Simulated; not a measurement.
# The substitutional impurity Al_Ca in CaO (Fm-3m) at charge +1, part 2 of 2

How does the lattice of CaO (Fm-3m) respond to Al_Ca at charge +1, and which states lie at the filling edge? The model is a cell of 54 host atoms with 1 Ca taken out and 1 Al put in.

Plane-wave PAW DFT, r2SCAN; relaxation and single points of a defect supercell at fixed charge in a uniform background.

So far: The structure; Relaxation, r2SCAN.

### 3. Single point on the relaxed structure

Level of this step: plane-wave PAW DFT, r2SCAN; single point of a charged defect supercell on the structure relaxed with r2SCAN; PAW set soft_1.

The relaxed structure is kept and the sampling changed to a 2×2×2 shifted mesh. This run also reports how far each state near the gap is spread.

The sampling is now a 2×2×2 shifted mesh.

qp1.point/input.yaml

```yaml
crystal:
  checkpoint: "../qp1.relax.run"
  host: checkpoint
total_charge: 1
basis:
  ecutwfc: 500
  xc_grid: 2
hamiltonian:
  xc: r2scan
  pseudopotentials: { kind: paw, paw: { folder: soft_1 } }
kpoints:
  mp_grid: { grid: [2, 2, 2], shift: [0.5, 0.5, 0.5] }
scf:
  occupations: { method: fermi_dirac, width: 0.01 }
  max_iter: 80
output:
  forces: true
  eigenvalues: true
  charged_corrections:
    epsilon: 3.85
    static_epsilon: 16.67
    defect_position: [0.666667, 0.666667, 0.333333]
  eigenstates: { localisation: true }
  populations: true
  band_densities: [{ bands: [v1, v1] }, { bands: [c1, c1] }]
  write_density: true
  write_potential: true
  volumetric_format: npy
  elf: true
checkpoint:
  read: "../qp1.relax.run"
  write: "../qp1.point.run"
  compress: false
  write_wavefunctions: false
  write_every: 100000
```

Command:

```bash
> dft run input.yaml --threads 4 --pin off --max-ram 7536MiB --backend cpu --events-out ev --progress --plain --runs-dir out
```

Numbers of over 12 decimals in the logs are rounded to 6 here.

The program printed:

```text
[...]
crystal.checkpoint: the structure is that of <dir>, a `relax` run, at its step 6: its result, under r2scan at a charge of 1 e; 54 atoms read, 0 with a starting moment; crystal.structure_sha256 for this input is
[...]
Crystal: 54 atoms, lattice volume = 744.345 Å³
Basis set: ecut = 500 eV, 18883 PW (Γ), exchange–correlation on 150×150×150 points (8 copies of the dense FFT grid, shifted against one another)
Bands: 266, of which v1, the nominal top of the filled ones, is band 212 counted from 1 (211 counted from 0)
Symmetry: 1 space group operations
[...]
k-points: 4 of 8 (time reversal used)
[...]
Stability of the state it starts from, as read at its close in the unpolarized treatment: not read negative (Ritz values of 1 − χ₀K, real part plus size of imaginary part, from 0.99 to 1.3, by its mixing steps under no symmetry)
[...]
SCF iter   6: F=-63367.272429 eV  HF=-63367.272429 eV  |F-HF|=4.45e-9  |Δ(HF+E_count)|=   1.95e-8  Δρ=1.71e-6  dr2=1.66e-8  dr2_τ=2.25e-9  ethr=2.36e-11  ⟨swp⟩=13.5  Hψ=7755  notcnv=0
SCF 1 converged in 6 iterations: F = -63367.272429 eV  dr2 = 1.66e-8
[...]
SCF converged after 6 iterations
Free energy (F): -63367.272429 eV
[...]
Internal energy: -63367.272429 eV  (E = F + TS)
E sigma→0 (E₀):  -63367.272429 eV
Fermi energy:    9.490210 eV
[...]
--- Forces (eV/Å), atoms counted from 1 ---
  atom   1  Ca     0.00114883     0.00442861    -0.00365380
  atom   2  O      0.00138373     0.00228002    -0.00131443
  [... 25 atoms left out ...]
  atom  28  O     -0.00457365    -0.00572220    -0.01675025
  [... 3 atoms left out ...]
  atom  32  O     -0.00305579    -0.01737407    -0.00619093
  [... 1 atom left out ...]
  atom  34  O      0.01517849     0.00227221     0.00344558
  atom  35  Ca    -0.00195486     0.00130693     0.00129444
  [... 3 atoms left out ...]
  atom  39  Ca    -0.00211850    -0.00468603    -0.00148147
  [... 4 atoms left out ...]
  atom  44  O     -0.01290121    -0.00105461    -0.00317652
  [... 1 atom left out ...]
  atom  46  O      0.00252807     0.01690041     0.00571385
  [... 3 atoms left out ...]
  atom  50  O      0.00300973     0.00546049     0.01523360
  atom  51  Al     0.00005865    -0.00066810    -0.00211833
  [... 1 atom left out ...]
  atom  53  Ca    -0.00244346    -0.00124929    -0.00430829
  [... 1 atom left out ...]
  max |Σ_I F_I| component: 7.44e-2 eV/Å
--- Charged-cell corrections in eV (Makov–Payne, q = +1.000 e, ε = 3.850 of the electrons, 16.670 with the ions) ---
[...]
E_corr1          = +0.595995  (monopole, q²α_M/2εL)
  F Makov-Payne    = n/a  (the rows are of the electrons' constant alone; dft place-levels tells what screens the charge)
[...]
--- Band table (eV) ---
[...]
[... further k-points left out ...]
--- Löwdin populations: 54 sites ---
  site symbol       q [e]
     0     Ca      8.3326
     1      O      7.3610
  [... 25 atoms left out ...]
    27      O      7.2089
  [... 3 atoms left out ...]
    31      O      7.2084
  [... 1 atom left out ...]
    33      O      7.2090
    34     Ca      8.3268
  [... 3 atoms left out ...]
    38     Ca      8.3268
  [... 4 atoms left out ...]
    43      O      7.2096
  [... 1 atom left out ...]
    45      O      7.2083
  [... 3 atoms left out ...]
    49      O      7.2087
    50     Al      1.9934
  [... 1 atom left out ...]
    52     Ca      8.3268
  [... 1 atom left out ...]
  spilling = 0.017808 (of n_electrons = 424.000000)
--- Band densities, each state counted as filled ---
  window                                       electrons  max residual (eV)  cut levels
  bands: [v1, v1]                               2.000000             1.9e-9           1
  bands: [c1, c1]                               2.000000             2.4e-5           1
```

Wall time 99 s (4 threads of Arm Neoverse V1, shared host); peak memory 4.6 GiB; 6.2 min of CPU time.

Under r2SCAN at a 2×2×2 shifted mesh the largest force component on this structure is 0.02 eV/Å.

From eigenstates.tsv, first k-point; energies on the run's zero. The participation number counts the atoms that a state is spread over, of 54; bands count from 0.

```tsv
spin	band	energy (eV)	occupation	participation	largest share on	share
both	206	6.959	2.00	21.6	O52	0.09
both	207	6.959	2.00	21.6	O52	0.09
both	208	6.990	2.00	24.5	O16	0.06
both	209	7.079	2.00	27.9	O26	0.05
both	210	7.232	2.00	27.9	O8	0.05
both	211	7.232	2.00	27.9	O54	0.05
both	212	11.971	0.00	41.7	Ca11	0.04
both	213	11.972	0.00	41.7	Ca7	0.04
both	214	12.043	0.00	41.1	Ca1	0.04
both	215	12.421	0.00	43.1	Ca37	0.04
both	216	12.437	0.00	44.3	Al51	0.04
```

Under r2SCAN at the first k-point of a 2×2×2 shifted mesh, the highest filled state is spread over 28 of 54 atoms, and the lowest empty one, 4.74 eV above it, is spread over 42 of 54 atoms.

Valence electrons by atom (Löwdin), nearest atoms first, with the excess over far atoms of the same element, which can also hold differences between inequivalent host sites (the log counts sites from 0):

```tsv
atom	distance from the centre (Å)	electrons	excess
Al51	0.01	1.993	-
O34	2.08	7.209	-0.151
O46	2.08	7.208	-0.152
O32	2.08	7.208	-0.152
O50	2.08	7.209	-0.152
O28	2.08	7.209	-0.152
O44	2.10	7.210	-0.151
Ca53	3.35	8.327	-0.008
```

Smooth density of the highest filled band in the ac plane at fractional y = 0.667, through the centre, with atoms of Ca and Al within 0.45 Å of it.

Ten steps, logarithmic in the rise over the least value, from '_' (0.01 × 1e-3 Å⁻³) to '@' (1.45 × 1e-3 Å⁻³), each cell a mean:
```
@@@@%%********++**%%@@@@##++****++++**##@@%%****####****##
##%%##++**%%%%##****%%%%**++######**==++####++##%%@@%%##**
++**++--++##%%%%##++****++--**##%%##**==++++--++##@@@@%%**
++**##**--==##%%##****####**==++####**++++****==++##%%%%##
++##%%%%**----****++**%%@@%%**====**++==++######++==**##**
++**%%%%%%**==++******##@@@@%%**==++**++==**##%%##====**##
##++**####****##@@%%##**##%%%%##**##%%##==++**##****##@@@@
@@%%**++++++++**%%@@%%##********++##%%%%##**++++++++**%%@@
@@@@%%**######****%%@@%%##********++**%%@@%%****####****##
%%%%##**##%%@@%%****%%##++**%%@@%%##++**%%##****%%@@%%##**
++**++--**%%@@@@%%******++**##@@@@@@##==++++--++##@@@@%%**
++******==++%%%%%%****##%%##**##@@@@##++++**==::++##%%%%##
++**####**==++**##**++##@@@@##==**##**==++####++::==**##**
++++##%%##**====****++##@@@@@@##==++++--++##%%##++--==****
##==++**##**++**%%%%**++##%%%%##++==::::==**####**++**%%@@
%%**====++++==**%%%%%%**++++++====--..__..--========++%%@@
%%%%##++++**++====##@@@@**==++****++--____--++**####**++**
####**++**####**++++%%%%**==**##%%##**----==++##%%@@%%##++
++**++--++##%%%%**++++**++::--**%%%%**==++**==++%%@@@@%%**
**####**==++######++**####**==::**##**==**%%%%****%%@@%%**
**%%@@%%##++==****++**%%@@%%##==::++++==**@@@@@@##**####**
**##%%@@%%##++++##****##@@@@%%**==++**++++%%@@@@%%**==**##
%%**##%%%%##**##@@@@##**##%%%%##**%%@@%%++**##%%####**##%%
%%##**++******##@@@@%%##++****++++##%%%%##**++++++++**%%@@
```
Columns run along a (10.2 Å), rows up along c (10.2 Å). Atoms in or near the plane, at fractional coordinates: Ca at (0.00, 0.00), Ca at (0.00, 0.33), Ca at (0.00, 0.67), Ca at (0.33, 0.00), Ca at (0.34, 0.33), Ca at (0.34, 0.66), Ca at (0.67, 0.00), Al at (0.67, 0.33), Ca at (0.67, 0.66).

Smooth density of the lowest empty band in the ac plane at fractional y = 0.667, through the centre, with atoms of Ca and Al within 0.45 Å of it.

Values in units of 1e-3 Å⁻³, 13 rows by 16 columns, each cell a mean:
```
6.8 4.7 2.3 2.3 4.3 7.6 7.3 3.4 2.3 3.0 6.3 7.6 5.5 3.0 3.5 6.8
2.8 2.7 2.2 2.1 2.2 3.1 3.9 2.7 2.2 2.4 2.9 3.2 2.7 2.7 3.0 3.0
2.5 2.1 2.1 2.3 2.5 2.7 3.0 2.9 2.5 2.6 3.0 2.6 2.3 2.2 3.0 3.6
6.3 3.1 2.1 2.7 5.5 6.7 5.4 3.1 3.5 6.7 6.9 4.8 2.5 2.5 4.6 7.7
8.3 6.2 2.8 2.8 6.2 8.7 7.8 2.7 1.9 4.3 9.3 8.5 4.9 2.6 3.5 7.2
5.1 4.4 2.9 3.0 3.5 4.5 4.6 1.9 1.0 1.2 3.5 4.9 3.9 3.2 2.9 3.3
2.4 2.4 2.1 2.7 3.4 2.3 1.3 0.9 0.6 0.6 0.7 0.9 1.2 2.0 3.2 3.0
4.2 2.6 2.3 2.7 6.3 6.0 2.3 1.0 0.5 0.3 0.3 0.4 0.7 1.2 3.8 7.3
8.0 4.8 2.7 3.0 6.3 9.0 8.0 1.9 0.7 0.3 0.1 0.1 0.4 0.9 3.7 9.4
7.7 4.9 2.4 2.4 3.1 6.0 7.2 2.4 0.9 0.5 0.3 0.2 0.3 0.7 1.3 3.9
2.9 3.5 2.3 2.2 2.4 2.5 3.6 2.8 1.5 1.0 0.8 0.6 0.5 0.7 1.0 1.5
3.8 3.3 2.9 3.0 4.4 4.0 3.0 3.1 3.2 3.7 4.1 1.9 1.0 1.1 2.6 4.0
8.4 4.6 2.7 3.6 7.6 8.2 5.7 2.8 3.1 7.0 9.3 7.6 2.5 1.7 4.1 8.9
```
Columns run along a (10.2 Å), rows up along c (10.2 Å). Atoms in or near the plane, at fractional coordinates: Ca at (0.00, 0.00), Ca at (0.00, 0.33), Ca at (0.00, 0.67), Ca at (0.33, 0.00), Ca at (0.34, 0.33), Ca at (0.34, 0.66), Ca at (0.67, 0.00), Al at (0.67, 0.33), Ca at (0.67, 0.66).

Valence density in the ac plane at fractional y = 0.667, through the centre, with atoms of Ca and Al within 0.45 Å of it. It is the smooth field of the valence electrons, not physical close to the nuclei.

Values in e/Å³, 13 rows by 16 columns, each cell a mean:
```
3.8 1.3 0.1 0.1 0.8 3.7 2.6 0.3 0.1 0.3 2.5 3.4 0.7 0.1 0.1 1.7
0.2 0.2 0.1 0.1 0.1 0.2 0.3 0.1 0.1 0.1 0.1 0.3 0.2 0.1 0.1 0.1
0.1 0.1 0.1 0.1 0.2 0.1 0.1 0.1 0.1 0.2 0.2 0.1 0.1 0.1 0.2 0.2
2.2 0.3 0.1 0.2 2.1 3.0 0.6 0.1 0.1 1.4 3.3 1.2 0.1 0.1 0.7 3.2
5.2 1.5 0.1 0.1 1.6 5.3 3.0 0.3 0.1 0.8 4.6 4.2 0.6 0.1 0.3 3.0
1.0 0.6 0.1 0.1 0.1 0.8 1.0 0.2 0.1 0.1 0.5 1.2 0.4 0.1 0.1 0.2
0.1 0.1 0.1 0.1 0.1 0.1 0.1 0.1 0.1 0.2 0.1 0.1 0.1 0.1 0.1 0.1
0.9 0.1 0.1 0.2 1.4 1.5 0.3 0.1 0.2 0.1 0.1 0.1 0.2 0.1 0.6 1.9
5.0 0.9 0.1 0.2 2.3 5.7 2.5 0.2 0.1 0.1 0.0 0.1 0.1 0.1 0.6 4.3
2.3 1.0 0.1 0.1 0.3 1.8 1.9 0.3 0.1 0.2 0.1 0.1 0.1 0.2 0.1 0.8
0.1 0.1 0.1 0.1 0.1 0.1 0.1 0.1 0.1 0.1 0.1 0.1 0.1 0.1 0.1 0.1
0.3 0.1 0.1 0.2 0.7 0.5 0.1 0.1 0.1 0.5 0.8 0.2 0.1 0.1 0.4 0.8
3.9 0.6 0.1 0.2 2.9 4.9 1.4 0.1 0.1 1.5 5.1 2.8 0.2 0.1 0.8 4.5
```
Columns run along a (10.2 Å), rows up along c (10.2 Å). Atoms in or near the plane, at fractional coordinates: Ca at (0.00, 0.00), Ca at (0.00, 0.33), Ca at (0.00, 0.67), Ca at (0.33, 0.00), Ca at (0.34, 0.33), Ca at (0.34, 0.66), Ca at (0.67, 0.00), Al at (0.67, 0.33), Ca at (0.67, 0.66).

From the caveats of place-levels on the r2SCAN run of this state at a 2×2×2 shifted mesh, each cut to its opening words:

- charge +1: it parts from the run at its places by a charge that spreads by about 3 Å along one vector (1.4 Å or more is wide), by its potential at epsilon 3.85, taken for [...]
- charge +1: its alignment with the host at atomic sites is doubtful: the cell is too small to show whether the defect's potential has decayed: take a larger one

### 4. What came out

* charge: +1
* total moment: none, the run has no spin polarisation
* energy gained in the first finished relaxation of this state as set up: 2.66 eV, from the randomly displaced start
* largest displacement from the ideal sites: 0.32 Å
* neighbours of Al51: O 2.08, O 2.08, O 2.08, O 2.08, O 2.08, O 2.09 Å
* move of Al51 off its site: 0.00 Å
* highest filled state at the first k-point: spread over 28 of 54 atoms
* lowest empty state at the first k-point: 4.74 eV above it, spread over 42 of 54 atoms

**Reading.** At charge +1 the cell relaxes by 2.66 eV from its start (a figure that depends in part on that start) in its first finished relaxation; after the last one (r2SCAN) atoms stand up to 0.32 Å from the ideal sites; at the first k-point the highest filled state is spread over 28 of 54 atoms and the lowest empty one lies 4.74 eV above it. place-levels (r2SCAN) holds charge +1 at 0 μB, and puts (+1/0) at 4.26 eV above the valence top, with a gap of 4.20 eV. The energy fell by 2.657 eV from the randomly displaced start; against the sites as typed, O46 ends farthest off, by 0.32 Å, once the mean shift is taken out. Against a neutral run at the same places, place-levels reads the difference in charge as wide (2.99 Å where it is widest against the cell, wide from 1.44 Å); the carrier so read can be that of either run. Keep in mind: r2SCAN makes the gap too small and tends to spread out bound carriers.

[Logs are printed without paths, hosts, clocks, repeated set-up lines and the standing remarks that a program may print on its own settings, such as how far it seeks lower states.]

[Hosts, paths, dates, database ids (printed as entryN), source tags and the programs' standing remarks are cut or masked in the printed files.]

[A defect's name tells the site on which it was built; relaxed atoms can leave that site.]

[For some hosts the program warned that the k-mesh of the response run may be too coarse for force constants and the static dielectric constant; such warnings are not shown here.]
